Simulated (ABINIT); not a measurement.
# CsI (Pm-3m): G0W0 in ABINIT against the bands in the screening

Wanted: the cheapest bands in the screening that holds the gap of CsI (Pm-3m).

Method: PBE and many-body steps on it, plane waves, in ABINIT 10.8.3.

## 1. The structure

Symmetry: Pm-3m, No. 221, cubic system. Conventional cell: a = 4.567 Å, b = 4.567 Å, c = 4.567 Å, α = 90.00°, β = 90.00°, γ = 90.00°. Nearest to Cs lie 8 I at 3.95 Å. Nearest to I lie 8 Cs at 3.95 Å. Farther neighbours and most contacts between anions are not listed.

Structure file:

```cif
data_structure
_symmetry_space_group_name_H-M 'Pm-3m'
_symmetry_Int_Tables_number 221
_cell_length_a 4.5667
_cell_length_b 4.5667
_cell_length_c 4.5667
_cell_angle_alpha 90.000
_cell_angle_beta 90.000
_cell_angle_gamma 90.000
_cell_volume 95.24
loop_
_atom_site_label
_atom_site_type_symbol
_atom_site_symmetry_multiplicity
_atom_site_Wyckoff_symbol
_atom_site_fract_x
_atom_site_fract_y
_atom_site_fract_z
_atom_site_occupancy
Cs1 Cs 1 a 0.00000 0.00000 0.00000 1
I1 I 1 b 0.50000 0.50000 0.50000 1
```

The cell and positions come from the Crystallography Open Database and are kept as given unless a step says otherwise. Spin-orbit coupling is left out unless a step names it.

## 2. Screening, 4×4×4 mesh, 16 bands, screening to 130.6 eV

This step: ABINIT 10.8.3; RPA screening on PBE, plane waves, norm-conserving pseudopotentials.

The RPA dielectric matrix is built and inverted for each q.

Contents of run.abi:

```
acell 3*1.0 Angstrom
rprim 
  4.566700000000 0.000000000000 0.000000000000
  0.000000000000 4.566700000000 0.000000000000
  0.000000000000 0.000000000000 4.566700000000
ntypat 2
znucl 55 53
natom 2
typat 1 2
xred 
  0.000000000000 0.000000000000 0.000000000000
  0.500000000000 0.500000000000 0.500000000000
pp_dirpath "pseudos"
pseudos "Cs.upf, I.upf"
ecut 31
ngkpt 4 4 4
nshiftk 1
shiftk 0 0 0
kptopt 1
chksymbreak 0
istwfk *1
occopt 1
irdwfk 1
optdriver 3
nband 16
ecuteps 4.8
inclvkb 2
awtr 1
symchi 1
indata_prefix "in"
outdata_prefix "out"
tmpdata_prefix "tmp"
```

Launch:

```bash
$ OMP_NUM_THREADS=1 mpirun -n 4 abinit run.abi > log
```

The program printed:

```text
.Version 10.8.3 of ABINIT. v10.8.2 released Aug 2026.

 Symmetries : space group Pm -3 m (#221); Bravais cP (primitive cubic)
[... echo of the input left out ...]
== DATASET  1 ==================================================================
-   mpi_nproc: 4, omp_nthreads: 1 (-1 if OMP is not activated)

--- !DatasetInfo
iteration_state: {dtset: 1, }
dimensions: {natom: 2, nkpt: 10, mband: 16, nsppol: 1, nspinor: 1, nspden: 1, mpw: 5400, }
cutoff_energies: {ecut:  31.0, pawecutdg:  -1.0, }
electrons: {nelect:   1.60000000E+01, charge:   0.00000000E+00, occopt:   1.00000000E+00, tsmear:   1.00000000E-02, }

 SCREENING: Calculation of the susceptibility and dielectric matrices

 Based on a program developped by R.W. Godby, V. Olevano, G. Onida, and L. Reining.
 Incorporated in ABINIT by V. Olevano, G.-M. Rignanese, and M. Torrent.
.Using double precision arithmetic ; gwpc =  8

[... cell and pseudopotentials left out ...]
--------------------------------------------------------------------------------

 ==== K-mesh for the wavefunctions ====
 Number of points in the irreducible wedge :    10
[... list of points left out ...]
 Together with 48 symmetry operations and time-reversal symmetry
 yields    64 points in the full Brillouin Zone.

 ==== Q-mesh for the screening function ====
 Number of points in the irreducible wedge :    10
[... list of points left out ...]
 Together with 48 symmetry operations and time-reversal symmetry
 yields    64 points in the full Brillouin Zone.

 setmesh: FFT mesh size selected  =    32x   32x   32
          total number of points  =        32768

 vcoul_init : cutoff-mode = AUXILIARY_FUNCTION
 q-points for optical limit:   1
     1)      0.000010    0.000020    0.000030

- screening: taking advantage of time-reversal symmetry
- Maximum band index for partially occupied states nbvw = 8
- Remaining bands to be divided among processors   nbcw = 8
- Number of bands treated by each node ~2

 Number of electrons calculated from density =   16.0000; Expected =   16.0000
 average of density, n =  0.024895
 r_s =    2.1245
 omega_plasma =   15.2200 [eV]

 calculating chi0 at frequencies [eV] :
  1    0.000000E+00    0.000000E+00
  2    0.000000E+00    1.521996E+01

--------------------------------------------------------------------------------
  q-point number  1        q = ( 0.000000, 0.000000, 0.000000) [r.l.u.]
--------------------------------------------------------------------------------
[... chi0 elements left out ...]
 For q-point:  0.000010 0.000020 0.000030
  dielectric constant =   3.0579
  dielectric constant without local fields =   3.5344

  Average fulfillment of the sum rule on Im[epsilon] for q-point    1 :     21.12  [%]
[... wings left out ...]
  q-point number  2        q = ( 0.250000, 0.000000, 0.000000) [r.l.u.]
--------------------------------------------------------------------------------
[... chi0 elements left out ...]
  Average fulfillment of the sum rule on Im[epsilon] for q-point    2 :     59.92  [%]

 [... 8 further q-points ...]
```

Run time: 5.4 s. Hardware: 4 MPI ranks of Intel Xeon Platinum 8488C (Sapphire Rapids), shared host; peak memory 0.72 GiB.

This step gave:

| Item | Value |
| --- | --- |
| ε∞ with local fields, on this mesh, along the program's q direction | 3.058 |
| the same without local fields | 3.534 |
| plasma frequency | 15.22 eV |
| plane waves in the screening matrix | 341 |

Local fields lower ε∞ by 13 %.

## 3. 16 bands

This step: G0W0 on PBE, plane waves, norm-conserving pseudopotentials.

Edit run.abi of step 2 so:

```diff
@@ -23,8 +23,17 @@
 irdwfk 1
-optdriver 3
-nband 16
+optdriver 4
+nband 118
+gwcalctyp 0
+ecutsigx 31
+symsigma 1
+nkptgw 2
+kptgw 
+  0.5000000000 0.5000000000 0.0000000000
+  0.0000000000 0.0000000000 0.0000000000
+bdgw 
+  6 10
+  6 11
 ecuteps 4.8
-inclvkb 2
-awtr 1
-symchi 1
+irdscr 1
+ppmodel 1
 indata_prefix "in"
```

The program printed:

```text
.Version 10.8.3 of ABINIT. v10.8.2 released Aug 2026.

 Symmetries : space group Pm -3 m (#221); Bravais cP (primitive cubic)
[... echo of the input left out ...]
== DATASET  1 ==================================================================
-   mpi_nproc: 4, omp_nthreads: 1 (-1 if OMP is not activated)

--- !DatasetInfo
iteration_state: {dtset: 1, }
dimensions: {natom: 2, nkpt: 10, mband: 118, nsppol: 1, nspinor: 1, nspden: 1, mpw: 5400, }
cutoff_energies: {ecut:  31.0, pawecutdg:  -1.0, }
electrons: {nelect:   1.60000000E+01, charge:   0.00000000E+00, occopt:   1.00000000E+00, tsmear:   1.00000000E-02, }

 SIGMA: Calculation of the GW corrections

 Based on a program developped by R.W. Godby, V. Olevano, G. Onida, and L. Reining.
 Incorporated in ABINIT by V. Olevano, G.-M. Rignanese, and M. Torrent.
.Using double precision arithmetic ; gwpc =  8

[... cell and pseudopotentials left out ...]
--------------------------------------------------------------------------------

 ==== K-mesh for the wavefunctions ====
 Number of points in the irreducible wedge :    10
[... list of points left out ...]
 Together with 48 symmetry operations and time-reversal symmetry
 yields    64 points in the full Brillouin Zone.

 ==== Q-mesh for screening function ====
 Number of points in the irreducible wedge :    10
[... list of points left out ...]
 Together with 48 symmetry operations and time-reversal symmetry
 yields    64 points in the full Brillouin Zone.

 vcoul_init : cutoff-mode = AUXILIARY_FUNCTION
 q-points for optical limit:   1
     1)      0.000010    0.000020    0.000030
 setmesh: FFT mesh size selected  =    45x   45x   45
          total number of points  =        91125

 Number of electrons calculated from density =   16.0000; Expected =   16.0000
 average of density, n =  0.024895
 r_s =    2.1245
 omega_plasma =   15.2200 [eV]

 === KS Band Gaps ===
  >>>> For spin  1
   Minimum direct gap =   3.9685 [eV], located at k-point      :   0.0000  0.0000  0.0000
   Fundamental gap    =   3.8826 [eV], Top of valence bands at :   0.5000  0.5000  0.0000
                                       Bottom of conduction at :   0.0000  0.0000  0.0000
 SIGMA fundamental parameters:
 PLASMON POLE MODEL  1
 number of plane-waves for SigmaX                 5257
 number of plane-waves for SigmaC and W            341
 number of plane-waves for wavefunctions          5257
 number of bands                                   118
 number of independent spin polarizations            1
 number of spinorial components                      1
 number of k-points in IBZ                          10
 number of q-points in IBZ                          10
 number of symmetry operations                      48
 number of k-points in BZ                           64
 number of q-points in BZ                           64
 number of frequencies for dSigma/dE                 9
 frequency step for dSigma/dE [eV]                0.25
 number of omega for Sigma on real axis              0
 max omega for Sigma on real axis  [eV]           0.00
 zcut for avoiding poles [eV]                     0.10

 EPSILON^-1 parameters (SCR file):
 dimension of the eps^-1 matrix on file            341
 dimension of the eps^-1 matrix used               341
 number of plane-waves for wavefunctions          5257
 number of bands                                    16
 number of q-points in IBZ                          10
 number of frequencies                               2
 number of real frequencies                          1
 number of imag frequencies                          1

 matrix elements of self-energy operator (all in [eV])

 Perturbative Calculation

--- !SelfEnergy_ee
iteration_state: {dtset: 1, }
kpoint     : [   0.500,    0.500,    0.000, ]
spin       : 1
KS_gap     :    4.255
QP_gap     :    6.217
Delta_QP_KS:    1.962
data: !SigmaeeData |
     Band     E0 <VxcDFT>   SigX SigC(E0)      Z dSigC/dE  Sig(E)    E-E0       E
        6   0.521 -10.693 -14.016   2.052   0.795  -0.257 -11.704  -1.011  -0.490
        7   0.521 -10.693 -14.016   2.052   0.795  -0.257 -11.704  -1.011  -0.490
        8   1.377 -11.175 -14.175   1.934   0.809  -0.236 -12.037  -0.862   0.514
        9   5.632  -6.875  -3.183  -2.396   0.849  -0.178  -5.775   1.100   6.731
       10   6.310  -7.494  -3.617  -2.370   0.848  -0.179  -6.216   1.278   7.588

--- !SelfEnergy_ee
iteration_state: {dtset: 1, }
kpoint     : [   0.000,    0.000,    0.000, ]
spin       : 1
KS_gap     :    3.968
QP_gap     :    5.935
Delta_QP_KS:    1.967
data: !SigmaeeData |
     Band     E0 <VxcDFT>   SigX SigC(E0)      Z dSigC/dE  Sig(E)    E-E0       E
        6   1.291 -11.162 -14.184   1.934   0.809  -0.236 -12.043  -0.881   0.410
        7   1.291 -11.162 -14.184   1.934   0.809  -0.236 -12.043  -0.881   0.410
        8   1.291 -11.162 -14.184   1.934   0.809  -0.236 -12.043  -0.881   0.410
        9   5.259  -6.867  -3.168  -2.424   0.851  -0.175  -5.782   1.086   6.345
       10   5.570  -6.929  -3.251  -2.357   0.848  -0.179  -5.808   1.121   6.691
       11   5.570  -6.929  -3.251  -2.357   0.848  -0.179  -5.808   1.121   6.691

== END DATASET(S) ==============================================================
================================================================================

 -outvars: echo values of variables after computation  --------
           etotal      0.0000000000E+00
            nband         118
             nkpt          10
          spgroup         221
 [... the other variables as echoed above ...]

 Calculation completed.
```

The job ended after 23 s (4 MPI ranks; peak memory 1.4 GiB; 93 s of CPU time).

This step gave:

```
G0W0 gap on the points computed              : 5.831 eV
starting gap on the mesh                     : 3.883 eV
k of the valence top                         : 0.5, 0.5, 0
k of the conduction bottom                   : 0, 0, 0
Z at the valence top                         : 0.809
Z at the conduction bottom                   : 0.851
least direct G0W0 gap on the computed points : 5.935 eV
```

## 4. Screening, 4×4×4 mesh, 33 bands, screening to 130.6 eV

This step: RPA screening on PBE, plane waves, norm-conserving pseudopotentials.

Edit run.abi of step 3 so:

```diff
@@ -23,17 +23,8 @@
 irdwfk 1
-optdriver 4
-nband 118
-gwcalctyp 0
-ecutsigx 31
-symsigma 1
-nkptgw 2
-kptgw 
-  0.5000000000 0.5000000000 0.0000000000
-  0.0000000000 0.0000000000 0.0000000000
-bdgw 
-  6 10
-  6 11
+optdriver 3
+nband 33
 ecuteps 4.8
-irdscr 1
-ppmodel 1
+inclvkb 2
+awtr 1
+symchi 1
 indata_prefix "in"
```

The program printed:

```text
.Version 10.8.3 of ABINIT. v10.8.2 released Aug 2026.

 Symmetries : space group Pm -3 m (#221); Bravais cP (primitive cubic)
[... echo of the input left out ...]
== DATASET  1 ==================================================================
-   mpi_nproc: 4, omp_nthreads: 1 (-1 if OMP is not activated)

--- !DatasetInfo
iteration_state: {dtset: 1, }
dimensions: {natom: 2, nkpt: 10, mband: 33, nsppol: 1, nspinor: 1, nspden: 1, mpw: 5400, }
cutoff_energies: {ecut:  31.0, pawecutdg:  -1.0, }
electrons: {nelect:   1.60000000E+01, charge:   0.00000000E+00, occopt:   1.00000000E+00, tsmear:   1.00000000E-02, }

 SCREENING: Calculation of the susceptibility and dielectric matrices

 Based on a program developped by R.W. Godby, V. Olevano, G. Onida, and L. Reining.
 Incorporated in ABINIT by V. Olevano, G.-M. Rignanese, and M. Torrent.
.Using double precision arithmetic ; gwpc =  8

[... cell and pseudopotentials left out ...]
--------------------------------------------------------------------------------

 ==== K-mesh for the wavefunctions ====
 Number of points in the irreducible wedge :    10
[... list of points left out ...]
 Together with 48 symmetry operations and time-reversal symmetry
 yields    64 points in the full Brillouin Zone.

 ==== Q-mesh for the screening function ====
 Number of points in the irreducible wedge :    10
[... list of points left out ...]
 Together with 48 symmetry operations and time-reversal symmetry
 yields    64 points in the full Brillouin Zone.

 setmesh: FFT mesh size selected  =    32x   32x   32
          total number of points  =        32768

 vcoul_init : cutoff-mode = AUXILIARY_FUNCTION
 q-points for optical limit:   1
     1)      0.000010    0.000020    0.000030

- screening: taking advantage of time-reversal symmetry
- Maximum band index for partially occupied states nbvw = 8
- Remaining bands to be divided among processors   nbcw = 25
- Number of bands treated by each node ~6

 Number of electrons calculated from density =   16.0000; Expected =   16.0000
 average of density, n =  0.024895
 r_s =    2.1245
 omega_plasma =   15.2200 [eV]

 calculating chi0 at frequencies [eV] :
  1    0.000000E+00    0.000000E+00
  2    0.000000E+00    1.521996E+01

--------------------------------------------------------------------------------
  q-point number  1        q = ( 0.000000, 0.000000, 0.000000) [r.l.u.]
--------------------------------------------------------------------------------
[... chi0 elements left out ...]
 For q-point:  0.000010 0.000020 0.000030
  dielectric constant =   3.1099
  dielectric constant without local fields =   3.7768

  Average fulfillment of the sum rule on Im[epsilon] for q-point    1 :     48.96  [%]
[... wings left out ...]
  q-point number  2        q = ( 0.250000, 0.000000, 0.000000) [r.l.u.]
--------------------------------------------------------------------------------
[... chi0 elements left out ...]
  Average fulfillment of the sum rule on Im[epsilon] for q-point    2 :     83.36  [%]

 [... 8 further q-points ...]
```

Run time: 12 s. Hardware: 4 MPI ranks; peak memory 0.81 GiB.

Numbers from this step:

```
ε∞ with local fields, on this mesh, along the program's q direction : 3.110
the same without local fields                                       : 3.777
plasma frequency                                                    : 15.22 eV
plane waves in the screening matrix                                 : 341
```

## 5. 33 bands

The self-energy is evaluated for the states that the input lists, and the levels follow from it, in one-shot runs by the linearised quasiparticle equation.

This step: G0W0 on PBE, plane waves, norm-conserving pseudopotentials.

Edit run.abi of step 4 so:

```diff
@@ -23,8 +23,17 @@
 irdwfk 1
-optdriver 3
-nband 33
+optdriver 4
+nband 118
+gwcalctyp 0
+ecutsigx 31
+symsigma 1
+nkptgw 2
+kptgw 
+  0.5000000000 0.5000000000 0.0000000000
+  0.0000000000 0.0000000000 0.0000000000
+bdgw 
+  6 10
+  6 11
 ecuteps 4.8
-inclvkb 2
-awtr 1
-symchi 1
+irdscr 1
+ppmodel 1
 indata_prefix "in"
```

The program printed:

```text
.Version 10.8.3 of ABINIT. v10.8.2 released Aug 2026.

 Symmetries : space group Pm -3 m (#221); Bravais cP (primitive cubic)
[... echo of the input left out ...]
== DATASET  1 ==================================================================
-   mpi_nproc: 4, omp_nthreads: 1 (-1 if OMP is not activated)

--- !DatasetInfo
iteration_state: {dtset: 1, }
dimensions: {natom: 2, nkpt: 10, mband: 118, nsppol: 1, nspinor: 1, nspden: 1, mpw: 5400, }
cutoff_energies: {ecut:  31.0, pawecutdg:  -1.0, }
electrons: {nelect:   1.60000000E+01, charge:   0.00000000E+00, occopt:   1.00000000E+00, tsmear:   1.00000000E-02, }

 SIGMA: Calculation of the GW corrections

 Based on a program developped by R.W. Godby, V. Olevano, G. Onida, and L. Reining.
 Incorporated in ABINIT by V. Olevano, G.-M. Rignanese, and M. Torrent.
.Using double precision arithmetic ; gwpc =  8

[... cell and pseudopotentials left out ...]
--------------------------------------------------------------------------------

 ==== K-mesh for the wavefunctions ====
 Number of points in the irreducible wedge :    10
[... list of points left out ...]
 Together with 48 symmetry operations and time-reversal symmetry
 yields    64 points in the full Brillouin Zone.

 ==== Q-mesh for screening function ====
 Number of points in the irreducible wedge :    10
[... list of points left out ...]
 Together with 48 symmetry operations and time-reversal symmetry
 yields    64 points in the full Brillouin Zone.

 vcoul_init : cutoff-mode = AUXILIARY_FUNCTION
 q-points for optical limit:   1
     1)      0.000010    0.000020    0.000030
 setmesh: FFT mesh size selected  =    45x   45x   45
          total number of points  =        91125

 Number of electrons calculated from density =   16.0000; Expected =   16.0000
[...]
number of omega for Sigma on real axis              0
 max omega for Sigma on real axis  [eV]           0.00
 zcut for avoiding poles [eV]                     0.10

 EPSILON^-1 parameters (SCR file):
 dimension of the eps^-1 matrix on file            341
 dimension of the eps^-1 matrix used               341
 number of plane-waves for wavefunctions          5257
 number of bands                                    33
 number of q-points in IBZ                          10
 number of frequencies                               2
 number of real frequencies                          1
 number of imag frequencies                          1

 matrix elements of self-energy operator (all in [eV])

 Perturbative Calculation

--- !SelfEnergy_ee
iteration_state: {dtset: 1, }
kpoint     : [   0.500,    0.500,    0.000, ]
spin       : 1
KS_gap     :    4.255
QP_gap     :    5.972
Delta_QP_KS:    1.717
data: !SigmaeeData |
     Band     E0 <VxcDFT>   SigX SigC(E0)      Z dSigC/dE  Sig(E)    E-E0       E
        6   0.521 -10.693 -14.016   1.937   0.801  -0.248 -11.803  -1.110  -0.589
        7   0.521 -10.693 -14.016   1.937   0.801  -0.248 -11.803  -1.110  -0.589
        8   1.377 -11.175 -14.175   1.807   0.806  -0.240 -12.137  -0.962   0.414
[...]
--- !SelfEnergy_ee
iteration_state: {dtset: 1, }
kpoint     : [   0.000,    0.000,    0.000, ]
spin       : 1
KS_gap     :    3.968
QP_gap     :    5.655
Delta_QP_KS:    1.686
data: !SigmaeeData |
     Band     E0 <VxcDFT>   SigX SigC(E0)      Z dSigC/dE  Sig(E)    E-E0       E
[...]
10   5.570  -6.929  -3.251  -2.757   0.844  -0.185  -6.151   0.778   6.348
       11   5.570  -6.929  -3.251  -2.757   0.844  -0.185  -6.151   0.778   6.348

== END DATASET(S) ==============================================================
================================================================================

 -outvars: echo values of variables after computation  --------
           etotal      0.0000000000E+00
            nband         118
             nkpt          10
          spgroup         221
 [... the other variables as echoed above ...]

 Calculation completed.
```

It took 23 s on 4 MPI ranks; peak memory 1.4 GiB; 93 s of CPU time.

Numbers from this step:

```
G0W0 gap on the points computed              : 5.554 eV
starting gap on the mesh                     : 3.883 eV
k of the valence top                         : 0.5, 0.5, 0
k of the conduction bottom                   : 0, 0, 0
Z at the valence top                         : 0.806
Z at the conduction bottom                   : 0.849
least direct G0W0 gap on the computed points : 5.655 eV
```

The gap on the mesh goes from 3.88 eV to 5.55 eV, a correction of +1.67 eV.

[end of part 1 of 2]

[Paths, hosts, dates, memory and timing lines, banners, echoed tables and standing remarks are left out of the program output.]

[Logs are printed without paths, hosts, clocks, repeated set-up lines and the standing remarks that a program may print on its own settings, such as how far it seeks lower states.]

[Runs of the session that timed out or met a known fault of the program may be left out.]

[Hosts, paths, dates, database ids (printed as entryN), source tags and the programs' standing remarks are cut or masked in the printed files.]

[G0W0 gaps are taken among the corrected bands and points alone; a level outside them can change the order at an edge.]

[Where the unnamed code stands beside ABINIT at settings called matched, ABINIT's density can come from a denser mesh and the files from another edition; pairs whose starting gaps differed by over 0.03 eV were left out, so agreement reads better than it is.]
